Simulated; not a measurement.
# MnSb: which magnetic order is lowest, part 2 of 2

Wanted: the moments of MnSb and the energy of each order that was tried.

Plane-wave spin-polarised DFT; first run at PBEsol; each input names its own settings.

So far, largest site moment (μB): step 2 (run 1 (ferro ++)) 3.40; step 3 (start 2: antiferro q=(0,1/2,0) +−−+) 3.38; step 4 (start 3: antiferro q=(0,0,1/2) +−+−) 3.34; step 5 (run 4 (antiferro +−)) 3.34.

## Step 6: Order 5, typed as antiferro q=(0,1/2,1/2) +−+−

Level of this step: PBEsol; plane-wave spin-polarised DFT, collinear, default PAW files, self-consistent single point.

This order needs a doubled cell of 8 atoms.

File input.yaml:

```yaml
crystal:
  lattice:
    - [4.14, 0.0, 0.0]
    - [-4.14, 7.1706903434, 0.0]
    - [-2.07, 3.5853451717, 5.79]
  atoms:
    - { symbol: Mn, position: [0.0, 0.0, 0.0], spin: 3.5 }
    - { symbol: Mn, position: [0.0, 0.5, 0.0], spin: -3.5 }
    - { symbol: Mn, position: [0.0, 0.75, 0.5], spin: 3.5 }
    - { symbol: Mn, position: [0.0, 0.25, 0.5], spin: -3.5 }
    - { symbol: Sb, position: [0.3333333333, 0.2083333333, 0.25] }
    - { symbol: Sb, position: [0.3333333333, 0.7083333333, 0.25] }
    - { symbol: Sb, position: [0.6666666667, 0.7916666666, 0.75] }
    - { symbol: Sb, position: [0.6666666667, 0.2916666666, 0.75] }
magnetization:
  spin_polarized: true
kpoints:
  mp_grid: { grid: [14, 7, 14] }
hamiltonian:
  xc: pbesol
scf:
  occupations: { method: fermi_dirac, width: 0.1 }
  lower_state_search: "off"
checkpoint:
  write: ground.run
  compress: false
  write_wavefunctions: false
  write_every: 100000
```

On the command line:

```sh
dft run input.yaml --threads 4 --pin off --max-ram 8192MiB --backend cpu --events-out ev --progress --plain --runs-dir out
```

Numbers of over 12 decimals in the logs are rounded to 6 here.

What it wrote:

```text
[...]
Crystal: 8 atoms, lattice volume = 171.886 Å³
Basis set: ecut = 420 eV, 3347 PW (Γ)
Bands: 81, of which v1, the nominal top of the filled ones, is band 60 counted from 1 (59 counted from 0)
Symmetry: 4 space group operations
[...]
k-points: 228 of 1372 (time reversal used)
[...]
Starting moments: Σ|m| = 14 μB on 4 of 8 sites
[...]
Per-site moments (μB) at R_I (Å): [(3.299101, 1.152674), (-3.299101, 1.152674), (3.299101, 1.152674), (-3.299101, 1.152674), (0.034157, 1.152674), (-0.034157, 1.152674), (-5.446902903417248e-16, 1.152674), (6.453846046866733e-16, 1.152674)]
Free energy (F): -41106.340573 eV
[...]
Internal energy: -41106.126460 eV  (E = F + TS)
E sigma→0 (E₀):  -41106.233517 eV
Entropy (-TS):   -0.214112 eV (-26.764 meV/atom)
Fermi energy:    11.864739 eV
[...]
[key lines of the parts left out:]
SCF converged after 11 iterations
Magnetization: 0.0000 μB (60.0000 up, 60.0000 down)
```

It took 68 s on 4 threads of Arm Neoverse V2, shared host; peak memory 3.1 GiB; 4.5 min of CPU time.

The run ends antiferromagnetic, with moments up to 3.30 μB, 53.2 meV an atom above the first run in free energy.

## Step 7: Run 6 (antiferro q=(0,1/2,0) +−+−)

The cell is doubled to 8 atoms to hold this order.

input.yaml, the sections that differ from step 6:

```yaml
crystal:
  lattice:
    - [4.14, 0.0, 0.0]
    - [-4.14, 7.1706903434, 0.0]
    - [0.0, 0.0, 5.79]
  atoms:
    - { symbol: Mn, position: [0.0, 0.0, 0.0], spin: 3.5 }
    - { symbol: Mn, position: [0.0, 0.5, 0.0], spin: -3.5 }
    - { symbol: Mn, position: [0.0, 0.0, 0.5], spin: 3.5 }
    - { symbol: Mn, position: [0.0, 0.5, 0.5], spin: -3.5 }
    - { symbol: Sb, position: [0.3333333333, 0.3333333334, 0.25] }
    - { symbol: Sb, position: [0.3333333333, 0.8333333333, 0.25] }
    - { symbol: Sb, position: [0.6666666667, 0.1666666666, 0.75] }
    - { symbol: Sb, position: [0.6666666667, 0.6666666666, 0.75] }
kpoints:
  mp_grid: { grid: [12, 6, 8] }
# magnetization, hamiltonian, scf, checkpoint: as in step 6
```

What it wrote:

```text
[...]
Crystal: 8 atoms, lattice volume = 171.886 Å³
Basis set: ecut = 420 eV, 3337 PW (Γ)
Bands: 81, of which v1, the nominal top of the filled ones, is band 60 counted from 1 (59 counted from 0)
Symmetry: 8 space group operations
[...]
k-points: 125 of 576
[...]
Starting moments: Σ|m| = 14 μB on 4 of 8 sites
[...]
Per-site moments (μB) at R_I (Å): [(3.232088, 1.152674), (-3.232065, 1.152674), (3.232088, 1.152674), (-3.232065, 1.152674), (0.030305, 1.152674), (-0.030307, 1.152674), (-0.030307, 1.152674), (0.030305, 1.152674)]
Free energy (F): -41106.428734 eV
[...]
Internal energy: -41106.234120 eV  (E = F + TS)
E sigma→0 (E₀):  -41106.331427 eV
Entropy (-TS):   -0.194614 eV (-24.327 meV/atom)
Fermi energy:    11.832713 eV
[...]
[key lines of the parts left out:]
SCF converged after 13 iterations
Magnetization: 0.0001 μB (60.0000 up, 60.0000 down)
```

Run time: 47 s. Hardware: 4 threads; peak memory 2.2 GiB; 3.1 min of CPU time.

The run ends antiferromagnetic, with moments up to 3.23 μB, 42.2 meV an atom above the first run in free energy.

## Step 8: Ranking

Lowest of the starts tried; no proof of the ground state. Ranking, by row:

```tsv
typed order	final state	order kept	energy over the lowest (meV an atom)	energy (meV a magnetic atom)	largest moment (μB)	net moment (μB a cell)	atoms
ferro ++	ferromagnetic	yes	0	0	3.404	6.673	4
antiferro q=(0,0,1/2) +-+-	antiferromagnetic	yes	20.8	41.6	3.337	0	8
antiferro q=(0,1/2,0) +-+-	antiferromagnetic	yes	42.23	84.45	3.232	0	8
antiferro q=(0,1/2,0) +--+	antiferromagnetic	yes	49.39	98.78	3.377	0	8
antiferro +-	antiferromagnetic	yes	50.31	100.6	3.337	0	4
antiferro q=(0,1/2,1/2) +-+-	antiferromagnetic	yes	53.25	106.5	3.299	0	8
```

## Step 9: Check by the couplings

Couplings from a run on the lowest state (constrained moments), the nearest shells, then any above a tenth of the largest J:

```tsv
pair	distance (Å)	mean J (meV)	range within the shell (meV)
Mn–Mn	2.90	16.2	0
Mn–Mn	4.14	5.64	0
Mn–Mn	5.05	-0.116	0
Mn–Mn	5.79	-4.52	0
Mn–Mn	7.12	0.231	0
Mn–Mn	7.17	-0.778	0
Mn–Mn	7.73	1.71	0
Mn–Mn	8.28	0.264	0
```

With E = −Σ J e·e over ordered pairs, summed pair by pair out to 11.58 Å, the orders cost (meV a magnetic atom):

```tsv
typed order	self-consistent	from the couplings
ferro ++	0.0	0.0
antiferro q=(0,0,1/2) +-+-	41.6	63.0
antiferro q=(0,1/2,0) +-+-	84.5	84.4
antiferro q=(0,1/2,0) +--+	98.8	124.1
antiferro +-	100.6	88.2
antiferro q=(0,1/2,1/2) +-+-	106.5	81.1
```

## Step 10: Results

```
lowest state found                : ferromagnetic (typed ferro ++)
largest site moment in that state : 3.40 μB
net moment a cell in that state   : 6.67 μB
next state                        : antiferromagnetic, 41.6 meV a magnetic atom higher
```

**Reading.** Of the runs that finished, the ferromagnetic state from the start «ferro ++» lies lowest, with moments up to 3.40 μB, 42 meV a magnetic atom below the next, an antiferromagnetic state. The moments on Mn change by no more than 6 % between the orders, so they keep their size. The couplings rank the orders otherwise than the self-consistent runs; why was not tested.

To bear in mind: The k meshes of the cells are not all equivalent, which blurs small differences. Only free energies at a smearing of 0.1 eV are compared; with states at the Fermi level the differences shift at zero width. Only 6 distinct end states were reached, which is no proof of the ground state: further patterns and wavevectors are not in the ranking. The cell is a database entry; whether it is the phase that this substance takes at low temperature was not checked, so the results belong to this structure alone. The program's own search for lower states was off in the run that this rests on.

[Logs and program files are shortened in this print: banners, set-up blocks, solver, clock and traceback lines can be left out without a mark of their own.]

[Logs are printed without paths, hosts, clocks, repeated set-up lines and the standing remarks that a program may print on its own settings, such as how far it seeks lower states.]

[Hosts, paths, dates, database ids (printed as entryN), source tags and the programs' standing remarks are cut or masked in the printed files.]

[Where a cell is said to come from a database of computed structures, the database is the Materials Project.]
